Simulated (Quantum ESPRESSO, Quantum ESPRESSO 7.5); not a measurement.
**Hf(0001) under a row of overlayers**

Wanted: work-function changes of Hf(0001) along a row of adsorbates.

Program: Quantum ESPRESSO 7.5. Level of theory: plane-wave DFT, PBE, GBRV ultrasoft pseudopotentials. Results are calculated unless marked as measured.

**What experiment says.**

“Anisotropic work function of elemental crystals” (2019, arxiv:1902.07811) quotes from earlier work for Hf (polycrystalline sample, no single face): work function, loosely compared (polycrystalline sample, no single face) 3.9 eV.

Report form: the programs' logs are mostly left out.

### 1. The starting structure

The cell holds 4 atoms: 4 Hf. Cell: a = 3.200 Å, b = 3.200 Å, c = 23.594 Å, α = 90.0°, β = 90.0°, γ = 60.0°. It derives from Hf. Vacuum lies along c.

Structure file:

```cif
data_structure
_symmetry_space_group_name_H-M 'P 1'
_symmetry_Int_Tables_number 1
_cell_length_a 3.2000
_cell_length_b 3.2000
_cell_length_c 23.5936
_cell_angle_alpha 90.000
_cell_angle_beta 90.000
_cell_angle_gamma 60.000
_cell_volume 209.23
loop_
_atom_site_label
_atom_site_type_symbol
_atom_site_fract_x
_atom_site_fract_y
_atom_site_fract_z
_atom_site_occupancy
Hf1 Hf 0.66667 0.66667 0.33908 1
Hf2 Hf 0.00000 0.00000 0.44636 1
Hf3 Hf 0.66667 0.66667 0.55364 1
Hf4 Hf 0.00000 0.00000 0.66092 1
```

This is the clean slab. Each overlayer is one atom a surface cell, set on the top site and held there by symmetry.

### 2. Relaxing the ions, clean face, with nosym = False

A first try, with the settings that serve most slabs.

Input file clean.relax.try.in:

```
&control
  prefix = 'clean.relax'
  outdir = './out'
  pseudo_dir = './pseudo'
  nstep = 40
  forc_conv_thr = 0.001
  calculation = 'relax'
/
&system
  ibrav = 0
  nat = 4
  ntyp = 1
  ecutwfc = 40
  ecutrho = 200
  occupations = 'smearing'
  smearing = 'mv'
  degauss = 0.02
/
&electrons
  conv_thr = 1e-07
  mixing_beta = 0.4
  electron_maxstep = 120
  mixing_mode = 'local-TF'
/
&ions
/
ATOMIC_SPECIES
  Hf  178.4900  hf_pbe_v1.uspp.F.UPF
CELL_PARAMETERS angstrom
  3.20000000000000 0.00000000000000 0.00000000000000
  1.60000000000000 2.77128129211020 0.00000000000000
  0.00000000000000 0.00000000000000 23.59360000000000
ATOMIC_POSITIONS crystal
  Hf  0.666666666700 0.666666666700 0.339075003391 0 0 0
  Hf  0.000000000000 0.000000000000 0.446358334464 0 0 0
  Hf  0.666666666700 0.666666666700 0.553641665536
  Hf  0.000000000000 0.000000000000 0.660924996609
K_POINTS automatic
  12 12 1 0 0 0
```

The run is started by

```console
OMP_NUM_THREADS=1 mpirun -n 4 pw.x -nk 4 -in clean.relax.try.in > clean.relax.try.out
```

Run time: 49 s. Hardware: 4 MPI ranks of Arm Neoverse V1, shared host; peak memory 0.65 GiB.

This try failed: “checkallsym (1): some of the original symmetry operations not satisfied”.

The message: “checkallsym (1): some of the original symmetry operations not satisfied”. The slab starts symmetric, and holding atoms on one side alone breaks that symmetry at the first step; without symmetry the check falls away, at the price of more k points.

### 3. Relaxation with pw.x, clean face

The run is repeated without symmetry.

The upper layers and the overlayer are relaxed in a plain periodic cell; the small field of the images is left in for this step. Atoms flagged 0 0 0 are held.

clean.relax.in, as its differences from the input of step 2:

```diff
@@ -17,2 +17,3 @@
   degauss = 0.02
+  nosym = .true.
 /
```

The run is started by

```console
OMP_NUM_THREADS=1 mpirun -n 4 pw.x -nk 4 -in clean.relax.in > clean.relax.out
```

Run time: 16 min. Hardware: 4 MPI ranks; peak memory 0.94 GiB.

Step by step:

```
step  energy less that of the first step (eV)  largest force (eV/Å)
   1                                   0.0000                0.8693
   2                                  -0.0210                0.7371
   3                                  -0.0399                0.5731
   4                                  -0.0590                0.3155
   5                                  -0.0654                0.0837
   6                                  -0.0656                0.0420
   7                                  -0.0656                0.0381
   8                                  -0.0657                0.0391
   9                                  -0.0659                0.0374
  10                                  -0.0661                0.0339
  11                                  -0.0663                0.0263
  12                                  -0.0665                0.0149
```

The atoms that moved most (Å):

```
atom     dx     dy      dz  length
 Hf3  0.000  0.000   0.114   0.114
 Hf4  0.000  0.000  -0.042   0.042
```

The relaxation lowers the energy by 17 meV an atom. On the free atoms the largest force ends at 0.015 eV/Å.

Read from the output:

| Quantity | Value |
| --- | --- |
| free energy | -8649.3206 eV |
| Fermi energy | 3.917 eV |

### 4. Self-consistent run, clean face

The effective screening medium with bc1 puts vacuum on both sides and removes the images along the normal. The slab must sit about z = 0, symmetry is kept, and the .esm1 file holds the planar potential.

Input file clean.esm.in:

```
&control
  prefix = 'clean.esm'
  outdir = './out'
  pseudo_dir = './pseudo'
  calculation = 'scf'
  tprnfor = .true.
/
&system
  ibrav = 0
  nat = 4
  ntyp = 1
  ecutwfc = 40
  ecutrho = 200
  occupations = 'smearing'
  smearing = 'mv'
  degauss = 0.02
  assume_isolated = 'esm'
  esm_bc = 'bc1'
/
&electrons
  conv_thr = 1e-07
  mixing_beta = 0.4
  electron_maxstep = 120
  mixing_mode = 'local-TF'
/
ATOMIC_SPECIES
  Hf  178.4900  hf_pbe_v1.uspp.F.UPF
CELL_PARAMETERS angstrom
  3.20000000000000 0.00000000000000 0.00000000000000
  1.60000000000000 2.77128129211020 0.00000000000000
  0.00000000000000 0.00000000000000 23.59360000000000
ATOMIC_POSITIONS crystal
  Hf  0.666666666700 0.666666666700 -0.160029256850
  Hf  0.000000000000 0.000000000000 -0.052745925750
  Hf  0.666666673000 0.666666725900 0.059372849150
  Hf  0.000000050300 0.000000007000 0.160029256850
K_POINTS automatic
  12 12 1 0 0 0
```

The run is started by

```console
OMP_NUM_THREADS=1 mpirun -n 4 pw.x -nk 4 -in clean.esm.in > clean.esm.out
```

Wall time 2.8 min (4 MPI ranks); peak memory 0.77 GiB.

This step gave:

| Item | Value |
| --- | --- |
| free energy | -8649.3207 eV |
| Fermi energy | -4.435 eV |
| vacuum line at the lower end of the cell, over the Fermi level | 4.453 eV |
| vacuum line at the upper end of the cell, over the Fermi level | 4.417 eV |

Electrostatic potential energy of an electron; zero at the Fermi level. Potential energy, planar mean against z:

```
z (Å)  potential energy, planar mean (eV)
-11.5                                4.45
-11.0                                4.45
-10.5                                4.45
-10.0                                4.45
 -9.5                                4.45
 -9.0                                4.45
 -8.5                                4.45
 -8.0                                4.44
 -7.5                                4.43
 -7.0                                4.38
 -6.5                                4.26
 -6.0                                3.90
 -5.5                                2.93
 -5.0                               0.350
 -4.5                               -5.35
 -4.0                               -7.75
 -3.5                               -7.52
 -3.0                               -4.14
 -2.5                              -0.459
 -2.0                               -4.37
 -1.5                               -7.33
 -1.0                               -7.44
 -0.5                               -4.57
  0.0                              -0.131
  0.5                               -2.73
  1.0                               -7.31
  1.5                               -7.09
  2.0                               -5.96
  2.5                               -1.62
  3.0                               -4.31
  3.5                               -7.43
  4.0                               -7.68
  4.5                               -5.34
  5.0                               0.337
  5.5                                2.91
  6.0                                3.87
  6.5                                4.23
  7.0                                4.35
  7.5                                4.39
  8.0                                4.41
  8.5                                4.41
  9.0                                4.42
  9.5                                4.42
 10.0                                4.42
 10.5                                4.42
 11.0                                4.42
 11.5                                4.42
```

The vacuum levels are read from the outermost 0.7 Å of the cell on either side.

The run needed 77 iterations to bring the estimated error under 1e-07 Ry; the largest force on any atom, held or free, is 0.69 eV/Å.

Inside the slab this potential holds the local part of the pseudopotentials, which can be repulsive at the nuclei; only its value in the vacuum has a meaning of its own.

### 5. Projected density of states, clean face

Projections on atomic orbitals tell which layers and orbitals hold the states near the zero of energy.

Input file clean.pdos.in:

```
&projwfc
  prefix = 'clean.esm'
  outdir = './out'
  filpdos = 'clean.pdos'
  Emin = -12.435
  Emax = -0.435
  DeltaE = 0.1
  ngauss = 0
  degauss = 0.01
/
```

The run is started by

```console
OMP_NUM_THREADS=1 mpirun -n 4 projwfc.x -in clean.pdos.in > clean.pdos.out
```

The job ended after 1.3 s (4 MPI ranks; peak memory 0.14 GiB).

This step gave:

* spilling of the projection: 0.0019

Projected DOS an atom over height of the atomic layer and energy from the Fermi level. Columns are the atomic layers from the bottom up.

Ten even steps from '0' (0.00 states/eV) to '9' (2.14 states/eV), each cell a mean:
```
9758
9438
7437
5545
6897
4344
2222
3443
3334
2332
1222
2222
0000
1111
0000
0000
0000
0000
0000
0000
0000
0000
```
Columns: height of the atomic layer (Å) from -3.78 to 3.78 (not evenly spaced); rows upwards: energy from the Fermi level (eV) from -8.00 to 0.700.

The atomic orbitals miss 0.2 % of the occupied states; for empty states the projections can miss much more.

### 6. Relaxing the ions, Si overlayer

System of this step: Hf(0001), 4 layers, one monolayer of Si on top sites. The cell holds 5 atoms: 4 Hf and 1 Si. Cell: a = 3.200 Å, b = 3.200 Å, c = 26.594 Å, α = 90.0°, β = 90.0°, γ = 60.0°. It derives from Hf. Vacuum lies along c.

Input file Si.relax.in:

```
&control
  prefix = 'Si.relax'
  outdir = './out'
  pseudo_dir = './pseudo'
  nstep = 40
  forc_conv_thr = 0.001
  calculation = 'relax'
/
&system
  ibrav = 0
  nat = 5
  ntyp = 2
  ecutwfc = 40
  ecutrho = 200
  occupations = 'smearing'
  smearing = 'mv'
  degauss = 0.02
/
&electrons
  conv_thr = 1e-07
  mixing_beta = 0.4
  electron_maxstep = 120
  mixing_mode = 'local-TF'
/
&ions
/
ATOMIC_SPECIES
  Hf  178.4900  hf_pbe_v1.uspp.F.UPF
  Si  28.0850  si_pbe_v1.uspp.F.UPF
CELL_PARAMETERS angstrom
  3.20000000000000 0.00000000000000 0.00000000000000
  1.60000000000000 2.77128129211020 0.00000000000000
  0.00000000000000 0.00000000000000 26.59360000000000
ATOMIC_POSITIONS crystal
  Hf  0.666666666700 0.666666666700 0.312105168161 0 0 0
  Hf  0.000000000000 0.000000000000 0.407285963540 0 0 0
  Hf  0.666666666700 0.666666666700 0.502466758919
  Hf  0.000000000000 0.000000000000 0.597647554299
  Si  0.000000000000 0.000000000000 0.705192226701
K_POINTS automatic
  12 12 1 0 0 0
```

The run is started by

```console
OMP_NUM_THREADS=1 mpirun -n 4 pw.x -nk 4 -in Si.relax.in > Si.relax.out
```

Wall time 13 min (4 MPI ranks); peak memory 0.89 GiB; 54 min of CPU time.

Relaxation path:

```
step  energy less that of the first step (eV)  largest force (eV/Å)
   1                                   0.0000                0.6758
   2                                  -0.0157                0.6189
   3                                  -0.0310                0.5484
   4                                  -0.0497                0.4301
   5                                  -0.0678                0.2166
   6                                  -0.0732                0.2105
   7                                  -0.0742                0.1608
   8                                  -0.0751                0.1129
   9                                  -0.0760                0.0481
  10                                  -0.0761                0.0445
  11                                  -0.0762                0.0525
  12                                  -0.0764                0.0568
  13                                  -0.0765                0.0585
  14                                  -0.0768                0.0577
  15                                  -0.0772                0.0522
  16                                  -0.0777                0.0386
  17                                  -0.0779                0.0103
```

The atoms that moved most (Å):

```
atom     dx     dy      dz  length
 Si5  0.000  0.000  -0.179   0.179
 Hf3  0.000  0.000   0.053   0.053
```

The relaxed structure:

```cif
data_structure
_symmetry_space_group_name_H-M 'P 1'
_symmetry_Int_Tables_number 1
_cell_length_a 3.2000
_cell_length_b 3.2000
_cell_length_c 26.5936
_cell_angle_alpha 90.000
_cell_angle_beta 90.000
_cell_angle_gamma 60.000
_cell_volume 235.83
loop_
_atom_site_label
_atom_site_type_symbol
_atom_site_fract_x
_atom_site_fract_y
_atom_site_fract_z
_atom_site_occupancy
Hf1 Hf 0.66667 0.66667 0.31211 1
Hf2 Hf 0.00000 0.00000 0.40729 1
Hf3 Hf 0.66667 0.66667 0.50444 1
Hf4 Hf 0.00000 0.00000 0.59761 1
Si5 Si 0.00000 0.00000 0.69848 1
```

The relaxation lowers the energy by 16 meV an atom. On the free atoms the largest force ends at 0.010 eV/Å.

Read from the output:

* free energy: -8779.2082 eV
* Fermi energy: 3.695 eV

### 7. Ground state, Si overlayer

Input file Si.esm.in:

```
&control
  prefix = 'Si.esm'
  outdir = './out'
  pseudo_dir = './pseudo'
  calculation = 'scf'
  tprnfor = .true.
/
&system
  ibrav = 0
  nat = 5
  ntyp = 2
  ecutwfc = 40
  ecutrho = 200
  occupations = 'smearing'
  smearing = 'mv'
  degauss = 0.02
  assume_isolated = 'esm'
  esm_bc = 'bc1'
/
&electrons
  conv_thr = 1e-07
  mixing_beta = 0.4
  electron_maxstep = 120
  mixing_mode = 'local-TF'
/
ATOMIC_SPECIES
  Hf  178.4900  hf_pbe_v1.uspp.F.UPF
  Si  28.0850  si_pbe_v1.uspp.F.UPF
CELL_PARAMETERS angstrom
  3.20000000000000 0.00000000000000 0.00000000000000
  1.60000000000000 2.77128129211020 0.00000000000000
  0.00000000000000 0.00000000000000 26.59360000000000
ATOMIC_POSITIONS crystal
  Hf  0.666666666700 0.666666666700 -0.193185959000
  Hf  0.000000000000 0.000000000000 -0.098005163700
  Hf  0.666666666700 0.666666666700 -0.000848847200
  Hf  0.000000000000 0.000000000000 0.092321867000
  Si  0.000000000000 0.000000000000 0.193185959000
K_POINTS automatic
  12 12 1 0 0 0
```

The run is started by

```console
OMP_NUM_THREADS=1 mpirun -n 4 pw.x -nk 4 -in Si.esm.in > Si.esm.out
```

Wall time 5.3 min (4 MPI ranks); peak memory 0.88 GiB; 21 min of CPU time.

Numbers from this step:

```
free energy                                                    : -8779.2075 eV
Fermi energy                                                   : -4.750 eV
vacuum line at the lower end of the cell, over the Fermi level : 4.437 eV
vacuum line at the upper end of the cell, over the Fermi level : 5.062 eV
```

The potential energy, planar mean oscillates, so the rows of the table below give means over windows of 2.55 Å about each position, cut where the curve ends. Its maxima inside the range that stand out by 2 % of the span (Å: eV): -3.9: -0.422, -1.3: -0.298, 1.2: -0.892, 4.0: 1.80. Its minima: -5.4: -7.81, -2.3: -7.43, -0.3: -7.40, 2.8: -7.75, 5.1: -11.4.

Electrostatic potential energy of an electron; zero at the Fermi level. Potential energy, planar mean against z; means over each step:

```
 z (Å)  potential energy, planar mean (eV)
-12.03                                4.44
 -9.48                                4.42
 -6.93                                1.43
 -4.38                               -4.87
 -1.83                               -4.65
  0.72                               -5.01
  3.27                               -3.53
  5.82                               -2.66
  8.37                                5.02
 10.92                                5.06
```

The covered face stands at 5.06 eV against 4.42 eV when clean.

Inside the slab this potential holds the local part of the pseudopotentials, which can be repulsive at the nuclei; only its value in the vacuum has a meaning of its own.

### 8. Projections on atomic orbitals, Si overlayer

Input file Si.pdos.in:

```
&projwfc
  prefix = 'Si.esm'
  outdir = './out'
  filpdos = 'Si.pdos'
  Emin = -12.75
  Emax = -0.75
  DeltaE = 0.1
  ngauss = 0
  degauss = 0.01
/
```

The run is started by

```console
OMP_NUM_THREADS=1 mpirun -n 4 projwfc.x -in Si.pdos.in > Si.pdos.out
```

Run time: 1.7 s. Hardware: 4 MPI ranks; peak memory 0.15 GiB.

This step gave:

| Quantity | Value |
| --- | --- |
| spilling of the projection | 0.0024 |

Projected DOS an atom over height of the atomic layer and energy from the Fermi level. Columns are the atomic layers from the bottom up.

Ten even steps from '_' (0.00 states/eV) to '@' (2.11 states/eV), each cell a mean:
```
%%++**++::
@@====++::
@@==++++==
++==----..
**@@##**--
++==++##==
::::--==--
--====--::
======--::
::----::::
::::::::__
::::::..__
__________
........__
__________
______..::
______..--
________..
________::
________..
________::
________..
```
Columns: height of the atomic layer (Å) from -5.14 to 5.14; rows upwards: energy from the Fermi level (eV) from -8.00 to 0.800.

The atomic orbitals miss 0.2 % of the occupied states; for empty states the projections can miss much more.

### 9. Relaxing the ions, Ge overlayer

System of this step: Hf(0001), 4 layers, one monolayer of Ge on top sites. The cell holds 5 atoms: 4 Hf and 1 Ge. Its edges and angles: a = 3.200 Å, b = 3.200 Å, c = 26.594 Å, α = 90.0°, β = 90.0°, γ = 60.0°. It derives from Hf. Vacuum lies along c.

Input file Ge.relax.in:

```
&control
  prefix = 'Ge.relax'
  outdir = './out'
  pseudo_dir = './pseudo'
  nstep = 40
  forc_conv_thr = 0.001
  calculation = 'relax'
/
&system
  ibrav = 0
  nat = 5
  ntyp = 2
  ecutwfc = 40
  ecutrho = 200
  occupations = 'smearing'
  smearing = 'mv'
  degauss = 0.02
/
&electrons
  conv_thr = 1e-07
  mixing_beta = 0.4
  electron_maxstep = 120
  mixing_mode = 'local-TF'
/
&ions
/
ATOMIC_SPECIES
  Hf  178.4900  hf_pbe_v1.uspp.F.UPF
  Ge  72.6300  ge_pbe_v1.4.uspp.F.UPF
CELL_PARAMETERS angstrom
  3.20000000000000 0.00000000000000 0.00000000000000
  1.60000000000000 2.77128129211020 0.00000000000000
  0.00000000000000 0.00000000000000 26.59360000000000
ATOMIC_POSITIONS crystal
  Hf  0.666666666700 0.666666666700 0.312105168161 0 0 0
  Hf  0.000000000000 0.000000000000 0.407285963540 0 0 0
  Hf  0.666666666700 0.666666666700 0.502466758919
  Hf  0.000000000000 0.000000000000 0.597647554299
  Ge  0.000000000000 0.000000000000 0.708576499609
K_POINTS automatic
  12 12 1 0 0 0
```

The run is started by

```console
OMP_NUM_THREADS=1 mpirun -n 4 pw.x -nk 4 -in Ge.relax.in > Ge.relax.out
```

Elapsed: 14 min, on 4 MPI ranks; peak memory 0.91 GiB.

Step by step:

```
step  energy less that of the first step (eV)  largest force (eV/Å)
   1                                   0.0000                0.6193
   2                                  -0.0136                0.5868
   3                                  -0.0273                0.5392
   4                                  -0.0451                0.4609
   5                                  -0.0653                0.3225
   6                                  -0.0793                0.1347
   7                                  -0.0801                0.1504
   8                                  -0.0811                0.1145
   9                                  -0.0817                0.0577
  10                                  -0.0819                0.0658
  11                                  -0.0821                0.0649
  12                                  -0.0825                0.0696
  13                                  -0.0831                0.0762
  14                                  -0.0838                0.0703
  15                                  -0.0844                0.0482
  16                                  -0.0846                0.0222
```

The atoms that moved most (Å):

```
atom     dx     dy      dz  length
 Ge5  0.000  0.000  -0.206   0.206
 Hf3  0.000  0.000   0.054   0.054
 Hf4  0.000  0.000  -0.009   0.009
```

The relaxation lowers the energy by 17 meV an atom. On the free atoms the largest force ends at 0.022 eV/Å.

Read from the output:

```
free energy  : -11556.1706 eV
Fermi energy : 4.052 eV
```

(Continued in part 2 of 3.)

[Logs are printed without paths, hosts, clocks, repeated set-up lines and the standing remarks that a program may print on its own settings, such as how far it seeks lower states.]

[Hosts, paths, dates, database ids (printed as entryN), source tags and the programs' standing remarks are cut or masked in the printed files.]

[Maps of the electrostatic potential energy from the unnamed code leave out the sawtooth potential of an applied field or a dipole correction, so their vacuum need not be flat; planar profiles and work functions include it.]
